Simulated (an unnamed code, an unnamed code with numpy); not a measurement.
# Electron–phonon renormalisation of the gap of CaO (Lime), part 4 of 5

How does the gap of CaO (Lime) change when the atoms vibrate?

unnamed code; DFT PBE, scalar-relativistic, plane waves, PAW; PAW set soft_1.

So far, gap on the ground-state mesh (eV): step 2 (run at the given cell) 3.66; step 3 (curvature at the band edges) 3.66; step 5 (phonons) 3.71. Also highest frequency (cm⁻¹): step 5 542.

## 8. Thermal line, sign -1

The mirror configuration, which cancels the odd orders.

Input file input.yaml:

```yaml
crystal:
  lattice:
    - [0.0, 7.2195, 7.2195]
    - [7.2195, 0.0, 7.2195]
    - [7.2195, 7.2195, 0.0]
  atoms:
    - { symbol: Ca, position: [-0.0046780222, -0.0040587635, 0.0055773309] }
    - { symbol: Ca, position: [0.3283487307, 0.0015362399, 8.24196e-05] }
    - { symbol: Ca, position: [0.6680038616, -0.0076658813, 0.0015353714] }
    - { symbol: Ca, position: [0.0030048969, 0.3320617549, -0.0013312178] }
    - { symbol: Ca, position: [0.3351855909, 0.3283439007, 0.0014980609] }
    - { symbol: Ca, position: [0.6684169282, 0.3379501743, -0.003251287] }
    - { symbol: Ca, position: [-6.76071e-05, 0.664173307, -0.001685904] }
    - { symbol: Ca, position: [0.3234986086, 0.6781464007, -0.0085113849] }
    - { symbol: Ca, position: [0.6666495719, 0.6664876612, -0.0001779233] }
    - { symbol: Ca, position: [0.0049864283, 0.005055087, 0.323940276] }
    - { symbol: Ca, position: [0.3292156359, 0.0076605464, 0.3291220509] }
    - { symbol: Ca, position: [0.6719748863, -0.0067986465, 0.3429468655] }
    - { symbol: Ca, position: [-0.0019085811, 0.3392518767, 0.3311777355] }
    - { symbol: Ca, position: [0.3380685604, 0.3346454943, 0.3326960267] }
    - { symbol: Ca, position: [0.6730462359, 0.3255036852, 0.3301763197] }
    - { symbol: Ca, position: [-0.0029220397, 0.6689303087, 0.3318173049] }
    - { symbol: Ca, position: [0.3384379817, 0.6632036269, 0.3314586895] }
    - { symbol: Ca, position: [0.6674274058, 0.6724945856, 0.3334962018] }
    - { symbol: Ca, position: [0.003826682, -0.0013435592, 0.6712863852] }
    - { symbol: Ca, position: [0.3400345586, -0.0119902551, 0.6764401633] }
    - { symbol: Ca, position: [0.6755738907, -0.0013485679, 0.6681756813] }
    - { symbol: Ca, position: [-0.0089233344, 0.3254347495, 0.6772487875] }
    - { symbol: Ca, position: [0.3415447108, 0.3328550383, 0.6564189685] }
    - { symbol: Ca, position: [0.6586331662, 0.3366640827, 0.6760016124] }
    - { symbol: Ca, position: [-0.0009250854, 0.6716182757, 0.6625329623] }
    - { symbol: Ca, position: [0.3416845252, 0.6678529787, 0.6586905244] }
    - { symbol: Ca, position: [0.6602592613, 0.6655206852, 0.6786053067] }
    - { symbol: O, position: [0.171315359, 0.1618454194, 0.1686048398] }
    - { symbol: O, position: [0.4930569797, 0.170503097, 0.1728105118] }
    - { symbol: O, position: [0.8415073008, 0.1555384513, 0.165157429] }
    - { symbol: O, position: [0.1736538569, 0.5068169998, 0.1622575301] }
    - { symbol: O, position: [0.4991131511, 0.4955717713, 0.167466464] }
    - { symbol: O, position: [0.8282548444, 0.4972859387, 0.1703488963] }
    - { symbol: O, position: [0.1708944172, 0.8391681539, 0.165507185] }
    - { symbol: O, position: [0.5083158124, 0.8282434006, 0.163642528] }
    - { symbol: O, position: [0.8203140096, 0.8469776351, 0.1585643036] }
    - { symbol: O, position: [0.1613908717, 0.1711006675, 0.5003863698] }
    - { symbol: O, position: [0.5066942716, 0.1595196753, 0.4951405876] }
    - { symbol: O, position: [0.8262209562, 0.1864855367, 0.4899549024] }
    - { symbol: O, position: [0.1602721602, 0.4978619142, 0.4951178674] }
    - { symbol: O, position: [0.4854522661, 0.499936168, 0.5065132751] }
    - { symbol: O, position: [0.8290215714, 0.4981456625, 0.5045974355] }
    - { symbol: O, position: [0.1584007447, 0.8383077141, 0.4898948675] }
    - { symbol: O, position: [0.5004464761, 0.823282044, 0.5045102858] }
    - { symbol: O, position: [0.837221752, 0.8272794669, 0.5010529949] }
    - { symbol: O, position: [0.1658979675, 0.1704697675, 0.8407083406] }
    - { symbol: O, position: [0.5057515379, 0.1665647898, 0.825161266] }
    - { symbol: O, position: [0.828034773, 0.1680011958, 0.8321045565] }
    - { symbol: O, position: [0.171407567, 0.4987551057, 0.8221105529] }
    - { symbol: O, position: [0.4875065686, 0.5058732573, 0.8400423805] }
    - { symbol: O, position: [0.839506162, 0.4954184369, 0.842350085] }
    - { symbol: O, position: [0.1580495901, 0.8423003458, 0.8296458702] }
    - { symbol: O, position: [0.4932603126, 0.8315976886, 0.842893741] }
    - { symbol: O, position: [0.8329525321, 0.8367270541, 0.8285065892] }
kpoints:
  mp_grid: { grid: [2, 2, 2] }
hamiltonian:
  xc: pbe
  pseudopotentials: { kind: paw, paw: { folder: soft_1 } }
scf:
  occupations: { method: gaussian, width: 0.01 }
  n_extra_bands: 13
output:
  forces: true
  stress: true
  eigenvalues: true
  eigenstates:
    kpoints: [[0.0, 0.0, 0.0], [0.0, 0.5, 0.5], [0.5, 0.0, 0.5], [0.5, 0.5, 0.0]]
```

The run is started by

```
> dft run input.yaml --threads 4 --pin off --max-ram 10240MiB --backend cpu --events-out ev --progress --plain --runs-dir out
```

Numbers of over 12 decimals in the logs are rounded to 6 here.

The log of the run:

```text
[...]
Crystal: 54 atoms, lattice volume = 752.578 Å³
Basis set: ecut = 420 eV, 14649 PW (Γ), exchange–correlation on 144×144×144 points (8 copies of the dense FFT grid, shifted against one another)
Bands: 229, of which v1, the nominal top of the filled ones, is band 216 counted from 1 (215 counted from 0)
Symmetry: 1 space group operations
[...]
k-points: 8
[...]
k-point 0: bands = [... 212 lower, 7.4484, 7.6975, 7.7092, 7.7276, 11.7030, 11.7311, 11.7598, 11.8200, ... 9 higher]
  k-point 1: bands = [... 212 lower, 7.3093, 7.3725, 7.4624, 7.5167, 11.9999, 12.0228, 12.0637, 12.1638, ... 9 higher]
  k-point 2: bands = [... 212 lower, 7.3170, 7.3512, 7.4771, 7.4965, 11.9916, 12.0513, 12.0978, 12.1542, ... 9 higher]
  k-point 7: bands = [... 212 lower, 7.3590, 7.3944, 7.4406, 7.4532, 11.9842, 12.0247, 12.0643, 12.1954, ... 9 higher]
[key lines of the parts left out:]
SCF converged after 11 iterations
Free energy (F): -64467.222380 eV
Fermi energy:    9.514863 eV
P = ⅓ Tr σ = 1.8597 GPa (18.597 kbar)
```

Run time: 85 s. Hardware: 4 threads of Arm Neoverse V2, shared host; peak memory 4.2 GiB.

Numbers from this step:

```yaml
free_energy: -64467.2224 eV
pressure: 1.860 GPa
energy_per_atom: -1193.8375 eV
```

The run ends at a pressure of 1.86 GPa, with forces up to 1.3 eV/Å.

## 9. The gap's renormalisation

Each thermal configuration displaces all atoms of the supercell along all modes at once, with r.m.s. amplitudes and random signs, and is paired with its mirror image. A pair's edges are averaged and taken against the cell at rest. The pairs give the spread. Only the first pair of displaced runs is shown.

This step: DFT PBE, scalar-relativistic, plane waves, PAW; PAW set soft_1 (unnamed code with numpy post-processing).

This step gave:

| Property | Result |
| --- | --- |
| gap at rest | 3.655 eV |
| modes left out | 0 |
| atoms | 54 |
| zero point renormalisation | -39.1 meV |
| Fröhlich term left out | -316.2 meV at 0 K: isotropic Froehlich term of the waves longer than the supercell, not in the shifts above |

Fixed cell; edges from the mean electrostatic potential; means over the degenerate sets; no Froehlich term for waves longer than the supercell. Renormalisation, by row:

| T (K) | pairs of lines | gap shift (meV) | standard error (meV) | valence edge (meV) | conduction edge (meV) | potential energy (meV/atom) | harmonic value (meV/atom) | pressure change (GPa) |
| --- | --- | --- | --- | --- | --- | --- | --- | --- |
| 0 | 4 | -39.1 | 5 | 45.1 | 6 | 26.37 | 25.97 | 0.75 |
| 300 | 4 | -32.2 | 7.9 | 55.9 | 23.8 | 45.48 | 44.26 | 1.34 |
| 600 | 4 | -47.1 | 13.4 | 93.5 | 46.3 | 83.34 | 79.32 | 2.45 |

Electron-phonon part at fixed cell. The gap by temperature:

| temperature (K) | gap (eV) |
| --- | --- |
| 0 | 3.62 |
| 300 | 3.62 |
| 600 | 3.61 |

## 10. Another volume, V/V0 0.985

A slightly different volume, for the modes' and the gap's change with it.

This step: DFT PBE, scalar-relativistic, plane waves, PAW; PAW set soft_1 (unnamed code).

System of this step: CaO (Lime). Symmetry: Fm-3m, No. 225, cubic system. Conventional cell: a = 4.789 Å, b = 4.789 Å, c = 4.789 Å, α = 90.00°, β = 90.00°, γ = 90.00°. Nearest to Ca lie 6 O at 2.39 Å. Nearest to O lie 6 Ca at 2.39 Å. Farther neighbours and most contacts between anions are not listed.

Input file input.yaml:

```yaml
crystal:
  lattice:
    - [0.0, 2.3944068311, 2.3944068311]
    - [2.3944068311, 0.0, 2.3944068311]
    - [2.3944068311, 2.3944068311, 0.0]
  atoms:
    - { symbol: Ca, position: [0.0, 0.0, 0.0] }
    - { symbol: O, position: [0.5, 0.5, 0.5] }
kpoints:
  mp_grid: { grid: [9, 9, 9] }
hamiltonian:
  xc: pbe
  pseudopotentials: { kind: paw, paw: { folder: soft_1 } }
scf:
  occupations: { method: fixed }
output:
  forces: true
  stress: true
  eigenvalues: true
```

The log of the run:

```text
[...]
Crystal: 2 atoms, lattice volume = 27.455 Å³
Basis set: ecut = 420 eV, 537 PW (Γ), exchange–correlation on 48×48×48 points (8 copies of the dense FFT grid, shifted against one another)
Bands: 12, of which v1, the nominal top of the filled ones, is band 8 counted from 1 (7 counted from 0)
Symmetry: 48 space group operations
[...]
k-points: 35 of 729
[...]
SCF iter   1: F=—  HF=-2388.308611 eV  |F-HF|=—  |Δ(HF+E_count)|=         —  Δρ=1.01e-1  dr2=2.59e0  ethr=3.10e-3  ⟨swp⟩=4.1  Hψ=2450  notcnv=0  defer=7
[...]
SCF iter   8: F=-2387.722068 eV  HF=-2387.722068 eV  |F-HF|=9.96e-11  |Δ(HF+E_count)|=   3.27e-9  Δρ=5.88e-7  dr2=4.84e-11  ethr=7.30e-11  ⟨swp⟩=1.0  Hψ=1261  notcnv=0
SCF 1 converged in 8 iterations: F = -2387.722068 eV  dr2 = 4.84e-11
[...]
SCF converged after 8 iterations
Free energy (F): -2387.722068 eV
[...]
Internal energy: -2387.722068 eV  (E = F + TS)
E sigma→0 (E₀):  -2387.722068 eV
Fermi energy:    7.824348 eV
[...]
--- Stress (GPa, compression-positive) ---
        2.915291      -0.000000       0.000000
        0.000000       2.915291      -0.000000
        0.000000       0.000000       2.915291
  P = ⅓ Tr σ = 2.9153 GPa (29.153 kbar)
--- Band table (eV; the first three rows and the last of 35) ---
  k-point 0: bands = [... 4 lower, -7.7123, 7.8243, 7.8243, 7.8243, 12.6454, 14.0890, 14.0890, 14.0890]
  k-point 1: bands = [... 4 lower, -7.5256, 7.3891, 7.6530, 7.6530, 13.2000, 14.0516, 14.3008, 14.3008]
  k-point 2: bands = [... 4 lower, -7.1234, 6.5077, 7.2612, 7.2612, 14.0540, 14.4727, 14.8738, 14.8738]
  k-point 34: bands = [... 4 lower, -7.0490, 6.4053, 6.7545, 6.8474, 13.7634, 14.6939, 16.3389, 17.3252]
```

Elapsed: 0.31 s, on 4 threads; peak memory 0.26 GiB; 0.86 s of CPU time.

Numbers from this step:

| Quantity | Value |
| --- | --- |
| free energy | -2387.7221 eV |
| pressure | 2.915 GPa |
| energy per atom | -1193.8610 eV |
| volume per atom | 13.73 Å³/atom |
| gap on the ground-state mesh | 3.709 eV |
| direct gap on the ground-state mesh | 4.081 eV |

At this level the gap is 3.71 eV on the k-mesh of the self-consistent run, which can miss the band edges.

## 11. Band edges at this volume, V/V0 0.985

input.yaml, the sections that differ from step 10:

```yaml
scf:
  occupations: { method: gaussian, width: 0.01 }
  n_extra_bands: 8
output:
  eigenvalues: true
  eigenstates: { kpoints: [[0.0, 0.0, 0.0], [0.0, 0.5, 0.5]] }
checkpoint:
  read: start.run
  write: ck
  compress: false
  write_wavefunctions: false
  write_every: 100000
# crystal, kpoints, hamiltonian: as in step 10
```

The log of the run:

```text
[...]
Crystal: 2 atoms, lattice volume = 27.455 Å³
Basis set: ecut = 420 eV, 537 PW (Γ)
Bands: 16, of which v1, the nominal top of the filled ones, is band 8 counted from 1 (7 counted from 0)
Symmetry: 48 space group operations
[...]
k-points: 35 of 729
[...]
SCF iter   7: F=-2387.722074 eV  HF=-2387.722074 eV  |F-HF|=0.00e0  |Δ(HF+E_count)|=    0.00e0  Δρ=6.53e-9  dr2=8.52e-15  ethr=1.00e-12  ⟨swp⟩=1.0  Hψ=1260  notcnv=0
SCF 1 converged in 7 iterations: F = -2387.722074 eV  dr2 = 8.52e-15
[...]
SCF converged after 7 iterations
Free energy (F): -2387.722074 eV
[...]
Internal energy: -2387.722074 eV  (E = F + TS)
E sigma→0 (E₀):  -2387.722074 eV
Fermi energy:    9.678679 eV
[...]
--- Band table (eV; the first three rows and the last of 35) ---
  k-point 0: bands = [... 4 lower, -7.7123, 7.8244, 7.8244, 7.8244, 12.6454, 14.0891, 14.0891, 14.0891, ... 4 higher]
  k-point 1: bands = [... 4 lower, -7.5256, 7.3891, 7.6530, 7.6530, 13.2000, 14.0516, 14.3008, 14.3008, ... 4 higher]
  k-point 2: bands = [... 4 lower, -7.1234, 6.5077, 7.2612, 7.2612, 14.0540, 14.4727, 14.8738, 14.8738, ... 4 higher]
  k-point 34: bands = [... 4 lower, -7.0489, 6.4054, 6.7545, 6.8474, 13.7634, 14.6939, 16.3388, 17.3252, ... 4 higher]
```

Elapsed: 0.38 s, on 4 threads; peak memory 0.25 GiB; 0.98 s of CPU time.

From the run's Fermi level; bands 1 to 8 are filled. Levels at the listed points:

| k1 | k2 | k3 | band 6 (eV) | band 7 (eV) | band 8 (eV) | band 9 (eV) | band 10 (eV) | band 11 (eV) |
| --- | --- | --- | --- | --- | --- | --- | --- | --- |
| 0 | 0 | 0 | -1.854 | -1.854 | -1.854 | 2.967 | 4.41 | 4.41 |
| 0 | 0.5 | 0.5 | -3.151 | -2.226 | -2.226 | 1.797 | 6.277 | 7.106 |

## 12. Phonons, V/V0 0.985

input.yaml, the sections that differ from step 11:

```yaml
scf:
  occupations: { method: fixed }
output:
  eigenvalues: true
phonons:
  method: dfpt
  qmesh: [3, 3, 3]
  temperatures: { t_max: 1000, t_step: 50 }
  qpath:
    path:
      - [[0.0, 0.0, 0.0], [0.5, 0.0, 0.5], [0.625, 0.25, 0.625]]
      - [[0.375, 0.375, 0.75], [0.0, 0.0, 0.0], [0.5, 0.5, 0.5], [0.5, 0.25, 0.75], [0.5, 0.0, 0.5]]
    npoints: 10
# crystal, kpoints, hamiltonian: as in step 11
# checkpoint: removed
```

The log of the run:

```text
[...]
Crystal: 2 atoms, lattice volume = 27.455 Å³
Basis set: ecut = 420 eV, 537 PW (Γ), exchange–correlation on 48×48×48 points (8 copies of the dense FFT grid, shifted against one another)
Bands: 12, of which v1, the nominal top of the filled ones, is band 8 counted from 1 (7 counted from 0)
Symmetry: 48 space group operations
k-points: 35 of 729
[...]
optical modes at Γ + LO–TO along q̂ = [0.0000, 1.0000, 0.0000]:
      ω (cm⁻¹)  modes    IR ((D/Å)²/amu)
        273.79      2            22.4736
        552.21      1            11.2368
  optical modes at Γ + LO–TO along q̂ = [0.0000, 0.0000, 1.0000]:
      ω (cm⁻¹)  modes    IR ((D/Å)²/amu)
        273.79      2            22.4736
        552.21      1            11.2368
--- Phonons (arbitrary-q DFPT): 4 irreducible q on the 3×3×3 mesh ---
[...]
interpolated dispersion: 63 rows × 6 modes
[...]
[key lines of the parts left out:]
SCF converged after 9 iterations
Free energy (F): -2387.722068 eV
Fermi energy:    7.824352 eV
```

Elapsed: 18 s, on 4 threads; peak memory 0.61 GiB.

LO-TO term included. The phonon branches at the labelled points (cm⁻¹):

| point | branch 1 | branch 2 | branch 3 | branch 4 | branch 5 | branch 6 |
| --- | --- | --- | --- | --- | --- | --- |
| Γ | 0 | 0 | 0 | 274 | 274 | 552 |
| halfway | 141 | 141 | 237 | 291 | 291 | 489 |
| X | 199 | 199 | 292 | 303 | 303 | 379 |
| halfway | 201 | 223 | 288 | 304 | 324 | 375 |
| U | 200 | 269 | 278 | 307 | 362 | 371 |
| jump to K | 200 | 269 | 278 | 307 | 362 | 371 |
| halfway | 145 | 169 | 257 | 290 | 303 | 504 |
| Γ | 0 | 0 | 0 | 274 | 274 | 552 |
| halfway | 126 | 126 | 230 | 288 | 288 | 527 |
| L | 180 | 180 | 313 | 313 | 371 | 479 |
| halfway | 196 | 225 | 312 | 324 | 339 | 434 |
| W | 238 | 262 | 262 | 346 | 346 | 353 |
| halfway | 220 | 223 | 285 | 317 | 329 | 370 |
| X | 199 | 199 | 292 | 303 | 303 | 379 |

The phonon branches as a text plot (rows in cm⁻¹):

```
    541 |****                     **********
    518 |    **                  *          **
    495 |      *                *             ***
    472 |       *              *                 ****
    449 |                    **                      *
    426 |        *          *                         **
    403 |         **       *                            *
    380 |           ***** *                      **           ***
    357 |                ***                    *  ***   *****
    334 |              **   ***                *     ***** ***
    311 |         ***************             ***********     ***
    288 |  *****************   ******     ****          *   *****
    265 |**     *        ***    *   ******   *           ***
    242 |      *        *   *               *          *******
    219 |              *     **  *                   ** *    **
    196 |    **   ***********  *           *       *****       **
    173 |   *   **           **** **           *****
    150 |      *                *         *  **
    127 |    **                  *  *       *
    104 |  *                      **     * *
     81 |   *                             *
     58 | **                        **  **
     35 | *                          *  *
     12 |*                            **
         Γ           X  U|K            Γ         L        W     X
```

The highest branch reaches 552 cm⁻¹ on this path, at Γ. No branch goes imaginary on this path.

## 13. Another volume, V/V0 1.015

A slightly different volume, for the modes' and the gap's change with it.

The cell differs from the one that the last finished run ended in (a 3.386 → 3.420 Å, b 3.386 → 3.420 Å, c 3.386 → 3.420 Å).

input.yaml, the sections that differ from step 12:

```yaml
crystal:
  lattice:
    - [0.0, 2.4184728339, 2.4184728339]
    - [2.4184728339, 0.0, 2.4184728339]
    - [2.4184728339, 2.4184728339, 0.0]
  atoms:
    - { symbol: Ca, position: [0.0, 0.0, 0.0] }
    - { symbol: O, position: [0.5, 0.5, 0.5] }
output:
  forces: true
  stress: true
  eigenvalues: true
# kpoints, hamiltonian, scf: as in step 12
# phonons: removed
```

The log of the run:

```text
[...]
Crystal: 2 atoms, lattice volume = 28.291 Å³
Basis set: ecut = 420 eV, 537 PW (Γ), exchange–correlation on 48×48×48 points (8 copies of the dense FFT grid, shifted against one another)
Bands: 12, of which v1, the nominal top of the filled ones, is band 8 counted from 1 (7 counted from 0)
Symmetry: 48 space group operations
[...]
k-points: 35 of 729
[...]
--- Band table (eV; the first three rows and the last of 35) ---
  k-point 0: bands = [... 4 lower, -7.9853, 7.4946, 7.4946, 7.4946, 12.0715, 13.6839, 13.6839, 13.6839]
  k-point 1: bands = [... 4 lower, -7.8234, 7.0660, 7.3323, 7.3323, 12.6221, 13.6450, 13.8878, 13.8878]
  k-point 2: bands = [... 4 lower, -7.4647, 6.2056, 6.9599, 6.9599, 13.6169, 13.9027, 14.4390, 14.4390]
  k-point 34: bands = [... 4 lower, -7.3789, 6.1066, 6.4448, 6.5205, 13.3552, 14.2494, 15.7988, 16.7955]
[key lines of the parts left out:]
SCF converged after 8 iterations
Free energy (F): -2387.728491 eV
Fermi energy:    7.494624 eV
P = ⅓ Tr σ = -0.4032 GPa (-4.032 kbar)
```

The job ended after 0.31 s (4 threads; peak memory 0.26 GiB; 0.87 s of CPU time).

This step gave:

```yaml
free_energy: -2387.7285 eV
pressure: -0.4032 GPa
energy_per_atom: -1193.8642 eV
volume_per_atom: 14.15 Å³/atom
gap_on_the_ground_state_mesh: 3.714 eV
direct_gap_on_the_ground_state_mesh: 4.091 eV
```

The value for the gap on the ground-state mesh stays at 3.71 eV, as in step 10 (changed since: V/V0 1.015).

## 14. Band edges at this volume, V/V0 1.015

input.yaml, the sections that differ from step 13:

```yaml
scf:
  occupations: { method: gaussian, width: 0.01 }
  n_extra_bands: 8
output:
  eigenvalues: true
  eigenstates: { kpoints: [[0.0, 0.0, 0.0], [0.0, 0.5, 0.5]] }
checkpoint:
  read: start.run
  write: ck
  compress: false
  write_wavefunctions: false
  write_every: 100000
# crystal, kpoints, hamiltonian: as in step 13
```

The log of the run:

```text
[...]
Crystal: 2 atoms, lattice volume = 28.291 Å³
Basis set: ecut = 420 eV, 537 PW (Γ)
Bands: 16, of which v1, the nominal top of the filled ones, is band 8 counted from 1 (7 counted from 0)
Symmetry: 48 space group operations
[...]
k-points: 35 of 729
[...]
--- Band table (eV; the first three rows and the last of 35) ---
  k-point 0: bands = [... 4 lower, -7.9853, 7.4947, 7.4947, 7.4947, 12.0716, 13.6839, 13.6839, 13.6839, ... 4 higher]
  k-point 1: bands = [... 4 lower, -7.8233, 7.0660, 7.3324, 7.3324, 12.6221, 13.6450, 13.8878, 13.8878, ... 4 higher]
  k-point 2: bands = [... 4 lower, -7.4647, 6.2056, 6.9599, 6.9599, 13.6169, 13.9028, 14.4390, 14.4390, ... 4 higher]
  k-point 34: bands = [... 4 lower, -7.3789, 6.1067, 6.4448, 6.5205, 13.3552, 14.2494, 15.7987, 16.7954, ... 4 higher]
[key lines of the parts left out:]
SCF converged after 7 iterations
Free energy (F): -2387.728492 eV
Fermi energy:    9.351510 eV
```

Run time: 0.38 s. Hardware: 4 threads; peak memory 0.25 GiB.

[end of part 4 of 5]

[Launcher and loader lines and one remark on files are left out of these logs.]

[Logs are printed without paths, hosts, clocks, repeated set-up lines and the standing remarks that a program may print on its own settings, such as how far it seeks lower states.]

[Hosts, paths, dates, database ids (printed as entryN), source tags and the programs' standing remarks are cut or masked in the printed files.]
